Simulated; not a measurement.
**FeO (Wuestite): which magnetic order is lowest**

Aim: find out whether FeO (Wuestite) carries moments, and which collinear order costs least.

Program: an electronic-structure code. Level of theory: r²SCAN with U = 2.25 eV on Fe d; plane-wave spin-polarised DFT, collinear, default PAW files, self-consistent single point. Results are calculated unless marked as measured.

The database entry behind the starting cell differs from later determinations by our own check (inexact against later determinations), so it need not match the best structure at ambient conditions.

### Step 1. Set-up

Symmetry: Fm-3m, No. 225, cubic system. Conventional cell: a = 4.311 Å, b = 4.311 Å, c = 4.311 Å, α = 90.00°, β = 90.00°, γ = 90.00°. Fe has 6 O at 2.16 Å nearest. Nearest to O lie 6 Fe at 2.16 Å. Farther neighbours and most contacts between anions are not listed.

### Step 2. Run 1 (ferro +)

The density is converged from the given moments; the state reached depends on that start.

All moments start parallel, the simplest order.

Contents of input.yaml:

```yaml
crystal:
  lattice:
    - [0.0, 2.1554, 2.1554]
    - [2.1554, 0.0, 2.1554]
    - [2.1554, 2.1554, 0.0]
  atoms:
    - { symbol: Fe, position: [0.0, 0.0, 0.0], spin: 4.0 }
    - { symbol: O, position: [0.5, 0.5, 0.5] }
magnetization:
  spin_polarized: true
kpoints:
  mp_grid: { grid: [12, 12, 12] }
hamiltonian:
  xc: r2scan
  hubbard: { sites: [{ species: Fe, l: d, u_eff: 2.25 }] }
scf:
  occupations: { method: fermi_dirac, width: 0.1 }
checkpoint:
  write: ground.run
  compress: false
  write_wavefunctions: false
  write_every: 100000
```

Command:

```
$ dft run input.yaml --threads 2 --pin off --max-ram 5120MiB --backend cpu --events-out ev --progress --plain --runs-dir out
```

Numbers of over 12 decimals in the logs are rounded to 6 here.

The program printed:

```text
Fe: projections on atomic orbitals take those of the free atom [Ne] 3s2 3p6 3d6 4s2, of charge +0.00 (hamiltonian.pseudopotentials.projection_atoms); the dataset's partial waves leave at most 1.1e-6 of an orbital's norm unspanned inside its sphere
O: projections on atomic orbitals take those of the free atom [He] 2s2 2p4, of charge +0.00 (hamiltonian.pseudopotentials.projection_atoms); the dataset's partial waves leave at most 1.9e-8 of an orbital's norm unspanned inside its sphere
Engine: dft, aarch64-unknown-linux-gnu
Pseudopotentials: kind: paw
Pseudopotential: Fe, paw, valence charge 16, recommended cutoff 500 eV (meta_gga), Fe.paw
Pseudopotential: O, paw, valence charge 6, recommended cutoff 500 eV (meta_gga), O.paw
Functional definition: r2SCAN
  parameter k0 = 0.174
  parameter k1 = 0.065
  parameter a1 = 4.9479
  exchange = r2scan_x(k0 = k0, k1 = k1, a1 = a1)
  correlation = r2scan_c
Crystal: 2 atoms, lattice volume = 20.027 Å³
Basis set: ecut = 500 eV, 531 PW (Γ), exchange–correlation on 96×96×96 points (64 copies of the dense FFT grid, shifted against one another)
Bands: 17, of which v1, the nominal top of the filled ones, is band 11 counted from 1 (10 counted from 0)
Symmetry: 48 space group operations
Space group: Fm-3m (ITA 225), of the structure as read, at distance tolerance 2.7e-5 Å
Magnetic group: BNS 225.116 (UNI 1618), of the structure as read, at distance tolerance 2.7e-5 Å
k-points: 72 of 1728
Non-local potential: Fe, projectors of the file, l = 0: 3, l = 1: 2, l = 2: 3, l = 3: 1
Non-local potential: O, projectors of the file, l = 0: 2, l = 1: 2, l = 2: 1
PAW form: soft (Blöchl's): semilocal exchange-correlation on the pseudo side does not see the compensation charge
PAW frozen core: Fe, regenerated for the run's functional (the file was generated under x = pbe(κ = 0.804, μ = 0.219515), c = pbe(β = 0.066725))
PAW frozen core: O, regenerated for the run's functional (the file was generated under x = pbe(κ = 0.804, μ = 0.219515), c = pbe(β = 0.066725))
PAW one-centre angular grid: Fe, 590 points (default); XC on 160 Gauss nodes
PAW one-centre angular grid: O, 302 points (default); XC on 160 Gauss nodes
Initial density: superposition of atomic densities (chi_scale 0.1, normalization cell, long waves kept (reshape's long-wave potential 0.00 eV rms))
Starting moments: Σ|m| = 4 μB on 1 of 2 sites
Initial wavefunctions: pseudopotential atomic-orbital guess
Functional: x = r2scan, c = r2scan; τ floored in thin density (d = 2e-4 eV/Å³)
SCF iter   1: F=—  HF=-5052.938314 eV  |F-HF|=—  |Δ(HF+E_count)|=         —  Δρ=9.17e-2 (↑7.53e-2 ↓9.17e-2)  dr2=3.80e0  dr2_τ=5.11e-2  dr2_m=1.61e-1  M=4.000 μB ∫|m|=4.000 μB  β_m=1.00  ethr=3.10e-3  ⟨swp⟩=4.1  Hψ=10160  notcnv=0
preconditioner: auto → none  [metal: Δε(μ)=0.027 eV  Ē_g=15.035 eV  σ=0.100 eV  W_gap=0.07  n_scr=8 (ndim 8)  ℏωp=31.0 eV  f_vac=0.000  D(μ)=1.93/eV (n_scr^D=26)  sad-step TF]
SCF iter   2: F=—  HF=-5052.965170 eV  |F-HF|=—  |Δ(HF+E_count)|=   2.69e-2  Δρ=4.90e-2 (↑4.90e-2 ↓2.11e-2)  dr2=5.73e-1  dr2_τ=2.07e-2  dr2_m=8.85e-2  M=4.001 μB ∫|m|=4.016 μB  β_m=1.00  ethr=3.10e-3  ⟨swp⟩=3.0  Hψ=6237  notcnv=0  κ⁻¹=1.0e0(r=1)
SCF iter   3: F=—  HF=-5052.980292 eV  |F-HF|=—  |Δ(HF+E_count)|=   1.51e-2  Δρ=1.75e-2 (↑1.75e-2 ↓1.26e-2)  dr2=7.34e-2  dr2_τ=4.06e-3  dr2_m=7.51e-3  M=4.003 μB ∫|m|=4.037 μB  β_m=1.00  ethr=2.60e-3  ⟨swp⟩=2.2  Hψ=4371  notcnv=0  κ⁻¹=2.7e-2(r=2)
SCF iter   4: F=—  HF=-5053.127337 eV  |F-HF|=—  |Δ(HF+E_count)|=   1.47e-1  Δρ=7.89e-3 (↑7.89e-3 ↓6.29e-3)  dr2=9.53e-3  dr2_τ=4.29e-4  dr2_m=6.78e-4  M=4.004 μB ∫|m|=4.042 μB  β_m=1.00  ethr=3.33e-4  ⟨swp⟩=2.2  Hψ=4354  notcnv=0  defer=1  κ⁻¹=1.1e-3(r=3)
SCF iter   5: F=—  HF=-5053.222890 eV  |F-HF|=—  |Δ(HF+E_count)|=   9.56e-2  Δρ=1.14e-3 (↑1.14e-3 ↓1.01e-3)  dr2=3.93e-4  dr2_τ=3.83e-5  dr2_m=7.03e-5  M=4.003 μB ∫|m|=4.040 μB  β_m=1.20  ethr=4.33e-5  ⟨swp⟩=2.1  Hψ=4914  notcnv=0  defer=1
Mixer restart at iter 5: flushing history
spin-set hold released at iteration 5 (site moments contracting): the magnetisation degrees of freedom join the quasi-Newton model from the next iteration; the mixer history was flushed
SCF iter   6: F=—  HF=-5053.259760 eV  |F-HF|=—  |Δ(HF+E_count)|=   3.69e-2  Δρ=9.99e-4 (↑9.99e-4 ↓7.44e-4)  dr2=4.22e-4  dr2_τ=7.84e-6  dr2_m=1.48e-5  M=4.003 μB ∫|m|=4.040 μB  β_m=1.20  ethr=1.79e-6  ⟨swp⟩=2.0  Hψ=4319  notcnv=0  defer=1  κ⁻¹=1.0e0(r=1)
SCF iter   7: F=—  HF=-5053.296703 eV  |F-HF|=—  |Δ(HF+E_count)|=   3.69e-2  Δρ=5.18e-4 (↑2.77e-4 ↓5.18e-4)  dr2=5.16e-5  dr2_τ=6.70e-6  dr2_m=1.10e-5  M=4.002 μB ∫|m|=4.040 μB  β_m=1.20  ethr=1.79e-6  ⟨swp⟩=2.0  Hψ=4485  notcnv=0  defer=1  κ⁻¹=4.4e-2(r=2)
SCF iter   8: F=—  HF=-5053.296847 eV  |F-HF|=—  |Δ(HF+E_count)|=   1.44e-4  Δρ=1.72e-4 (↑1.41e-4 ↓1.72e-4)  dr2=6.71e-6  dr2_τ=4.73e-7  dr2_m=7.68e-7  M=4.002 μB ∫|m|=4.041 μB  β_m=1.20  ethr=2.34e-7  ⟨swp⟩=2.3  Hψ=4351  notcnv=0  defer=1  κ⁻¹=7.9e-3(r=3)
SCF iter   9: F=—  HF=-5053.296860 eV  |F-HF|=—  |Δ(HF+E_count)|=   1.29e-5  Δρ=8.59e-5 (↑8.59e-5 ↓8.46e-5)  dr2=1.35e-6  dr2_τ=5.31e-8  dr2_m=1.60e-8  M=4.002 μB ∫|m|=4.041 μB  β_m=1.20  ethr=3.05e-8  ⟨swp⟩=2.0  Hψ=4015  notcnv=0  defer=1  κ⁻¹=3.0e-4(r=4)
[...]
SCF 1 converged in 11 iterations: F = -5053.296875 eV  dr2 = 1.23e-8
  greatest PAW one-centre occupation: 1.008 electrons in one spin orbital (limit 2), on the Fe atom at site 0 (counted from 0), in its partial waves of l = 1
Symmetry: 12 space group operations
k-points: 189 of 1728
Initial density: read from a saved state, or passed on in memory by an earlier SCF of this step, an earlier step, the calling program or the single point that the run made first
Starting moments: Σ|m| = 4 μB on 1 of 2 sites; this step starts from the density that it was given
[...]
preconditioner: auto → none  [insulator: Δε(μ)=0.350 eV  Ē_g=15.375 eV  σ=0.100 eV  W_gap=0.57  n_scr=8 (ndim 8)  ℏωp=31.0 eV  f_vac=0.000  D(μ)=0.01/eV (n_scr^D=0)  ε∞_Penn≈5.1]
[...]
SCF 2 converged in 6 iterations: F = -5053.746274 eV  dr2 = 2.36e-8
Symmetry: 8 space group operations
k-points: 280 of 1728
[...]
preconditioner: auto → none  [metal: Δε(μ)=0.068 eV  Ē_g=15.371 eV  σ=0.100 eV  W_gap=0.17  n_scr=8 (ndim 8)  ℏωp=31.0 eV  f_vac=0.000  D(μ)=0.40/eV (n_scr^D=0)]
[...]
SCF iter   4: F=—  HF=-5053.731742 eV  |F-HF|=—  |Δ(HF+E_count)|=   1.50e-4  Δρ=6.29e-5 (↑5.23e-5 ↓6.29e-5)  dr2=1.03e-6  dr2_τ=2.16e-8  dr2_m=1.84e-7  M=4.000 μB ∫|m|=4.002 μB  ethr=1.36e-6  ⟨swp⟩=1.1  Hψ=22891  notcnv=0
SCF iter   5: F=-5053.731742 eV  HF=-5053.731742 eV  |F-HF|=2.96e-8  |Δ(HF+E_count)|=   2.73e-8  Δρ=1.44e-5 (↑1.44e-5 ↓3.79e-6)  dr2=2.22e-8  dr2_τ=8.17e-10  dr2_m=9.30e-9  M=4.000 μB ∫|m|=4.002 μB  ethr=4.55e-10  ⟨swp⟩=1.6  Hψ=27704  notcnv=0
SCF iter   6: F=-5053.731742 eV  HF=-5053.731742 eV  |F-HF|=2.94e-8  |Δ(HF+E_count)|=  2.09e-11  Δρ=1.43e-5 (↑1.43e-5 ↓3.78e-6)  dr2=2.21e-8  dr2_τ=8.15e-10  dr2_m=9.26e-9  M=4.000 μB ∫|m|=4.002 μB  ethr=1.01e-10  ⟨swp⟩=1.4  Hψ=31271  notcnv=0
SCF 3 converged in 6 iterations: F = -5053.731742 eV  dr2 = 2.21e-8
iter 1 solved again at ethr=3.06e-9 eV; its pass at ethr=3.10e-3 eV (dr2=6.73e-7 eV) is discarded
SCF iter   1: F=-5053.746274 eV  HF=-5053.746274 eV  |F-HF|=3.12e-8  |Δ(HF+E_count)|=         —  Δρ=1.32e-5 (↑1.32e-5 ↓3.40e-6)  dr2=2.35e-8  dr2_τ=6.22e-10  dr2_m=5.59e-9  M=4.000 μB ∫|m|=4.015 μB  β_m=1.20  ethr=3.06e-9  ⟨swp⟩=3.2  Hψ=48437  notcnv=0
preconditioner: auto → none  [insulator: Δε(μ)=0.760 eV  Ē_g=15.438 eV  σ=0.100 eV  W_gap=0.88  n_scr=8 (ndim 8)  ℏωp=31.0 eV  f_vac=0.000  D(μ)=0.00/eV (n_scr^D=0)  ε∞_Penn≈5.0]
SCF iter   2: F=-5053.746274 eV  HF=-5053.746274 eV  |F-HF|=4.86e-10  |Δ(HF+E_count)|=   1.16e-8  Δρ=2.63e-6 (↑1.96e-6 ↓2.63e-6)  dr2=1.27e-9  dr2_τ=1.71e-10  dr2_m=2.45e-10  M=4.000 μB ∫|m|=4.015 μB  ethr=1.07e-10  ⟨swp⟩=5.0  Hψ=23328  notcnv=0
SCF 4 converged in 2 iterations: F = -5053.746274 eV  dr2 = 1.27e-9
Symmetry: 4 space group operations
k-points: 476 of 1728
Initial wavefunctions: those read from a saved state, or passed on in memory by an earlier step or the calling program
iter 1 solved again at ethr=5.80e-12 eV; its pass at ethr=4.55e-6 eV (dr2=1.28e-9 eV) is discarded
SCF iter   1: F=-5053.746274 eV  HF=-5053.746274 eV  |F-HF|=4.77e-10  |Δ(HF+E_count)|=         —  Δρ=2.63e-6 (↑1.96e-6 ↓2.63e-6)  dr2=1.28e-9  dr2_τ=1.71e-10  dr2_m=2.43e-10  M=4.000 μB ∫|m|=4.015 μB  ethr=5.80e-12  ⟨swp⟩=1.0  Hψ=93484  notcnv=0
SCF iter   2: F=-5053.746273 eV  HF=-5053.746273 eV  |F-HF|=2.45e-7  |Δ(HF+E_count)|=   1.36e-7  Δρ=3.33e-5 (↑2.82e-5 ↓3.33e-5)  dr2=3.72e-7  dr2_τ=4.84e-9  dr2_m=2.02e-8  M=4.000 μB ∫|m|=4.015 μB  ethr=4.55e-6  ⟨swp⟩=1.0  Hψ=68957  notcnv=0
SCF iter   3: F=-5053.746274 eV  HF=-5053.746274 eV  |F-HF|=4.76e-9  |Δ(HF+E_count)|=   1.39e-7  Δρ=3.79e-6 (↑3.79e-6 ↓2.54e-6)  dr2=4.51e-9  dr2_τ=1.42e-11  dr2_m=1.79e-10  M=4.000 μB ∫|m|=4.015 μB  ethr=4.55e-10  ⟨swp⟩=1.1  Hψ=36262  notcnv=0
an SCF along what the orbitals of the run's state read of its open shells (or to have them read: on a GPU, or by another smearing), with 44 of the crystal's symmetry operations given up (476 k-points in place of 72), reached no lower state that the run goes on to. This is no proof of a minimum
SCF converged after 2 iterations
Magnetization: 4.0001 μB (13.0001 up, 8.9999 down)
Absolute magnetization: 4.0147 μB (∫|ρ↑−ρ↓|, with the PAW one-centre terms)
Spin contamination: 0.0080 ħ² per cell (⟨S²⟩ above its minimum at these occupations)
Per-site moments (μB) at R_I (Å): [(3.519006, 0.889103), (0.227862, 0.889103)]
Free energy (F): -5053.746274 eV
Harris-Foulkes:  -5053.746274 eV  (|F-HF|=4.86e-10)
Internal energy: -5053.746171 eV  (E = F + TS)
E sigma→0 (E₀):  -5053.746222 eV
Entropy (-TS):   -0.000103 eV (-0.052 meV/atom)
Fermi energy:    14.665052 eV
--- Per-component energies (eV) ---
  E_band       = -296.849883
  E_kinetic    = 516.215593
  E_local      = -2606.871938  (includes V_loc(G=0)·N_el)
  E_nonlocal   = 284.494900
  E_hartree    = 1066.351248
  E_xc         = -183.356222
  E_vxc        = -268.101518  (∫ρ·V_xc dr)
  E_hubbard    = 0.402913  (on-site DFT+U / exact-exchange correction)
  E_vhub       = -6.244183  (the Hubbard potential's part of the band-sum identity)
  E_paw        = -1545.206114  (= ΣΔE_a)
  E_vpaw       = -367.146210  (= ΣTr[D̂ρ^β])
  E_aug_tail   = 0.001477  (compensation charges beyond the density's cutoff)
  E_vtau       = 18.098219  (kinetic-family band-sum trace: ∫τ·v_τ [+ j·A + Jᵃ·Aᵃ] dr)
  E_ewald      = -2585.456612
  E_core_change = -0.321416  (= ΣΔE_core)
  E_smearing   = -0.000103  (= −TS)
  E_closure    = 0.000000  (closes the sum)
  Σ components = -5053.746274   (vs F -5053.746274, Δ=0.00e0)
--- Band table (eV; the first three rows and the last of 378) ---
  k-point 0 ↑: bands = [... 7 lower, 9.2107, 9.2107, 10.1085, 10.5774, 10.5971, 10.5971, 14.8685, 30.2965, ... 2 higher]
  k-point 1 ↑: bands = [... 7 lower, 8.8479, 8.9085, 10.0249, 10.3618, 10.9916, 11.0028, 15.3720, 29.0779, ... 2 higher]
  k-point 2 ↑: bands = [... 7 lower, 8.2775, 8.5979, 9.8405, 10.3219, 11.6933, 11.7057, 16.4582, 27.2133, ... 2 higher]
  k-point 188 ↓: bands = [... 7 lower, 9.4850, 14.1087, 16.9594, 16.9594, 19.0948, 19.0948, 19.7880, 25.0912, ... 2 higher]
Occupation matrices written to <dir>
```

The job ended after 2.5 min (2 threads of Arm Neoverse V1, shared host; peak memory 1.3 GiB; 4.9 min of CPU time).

Reading the cycles: dr2 is the Hartree energy of the density residual (eV), the measure of convergence; HF is the Harris–Foulkes estimate of the energy, which meets the free energy F at convergence.

Site moment by atom:

```csv
atom,site moment (μB)
Fe1,3.52
O2,0.23
```

The run ends ferromagnetic, with moments up to 3.52 μB.

(Continued in part 2 of 2.)

[Logs and program files are shortened in this print: banners, set-up blocks, solver, clock and traceback lines can be left out without a mark of their own.]

[Logs are printed without paths, hosts, clocks, repeated set-up lines and the standing remarks that a program may print on its own settings, such as how far it seeks lower states.]

[Hosts, paths, dates, database ids (printed as entryN), source tags and the programs' standing remarks are cut or masked in the printed files.]

[Where a cell is said to come from a database of computed structures, the database is the Materials Project.]
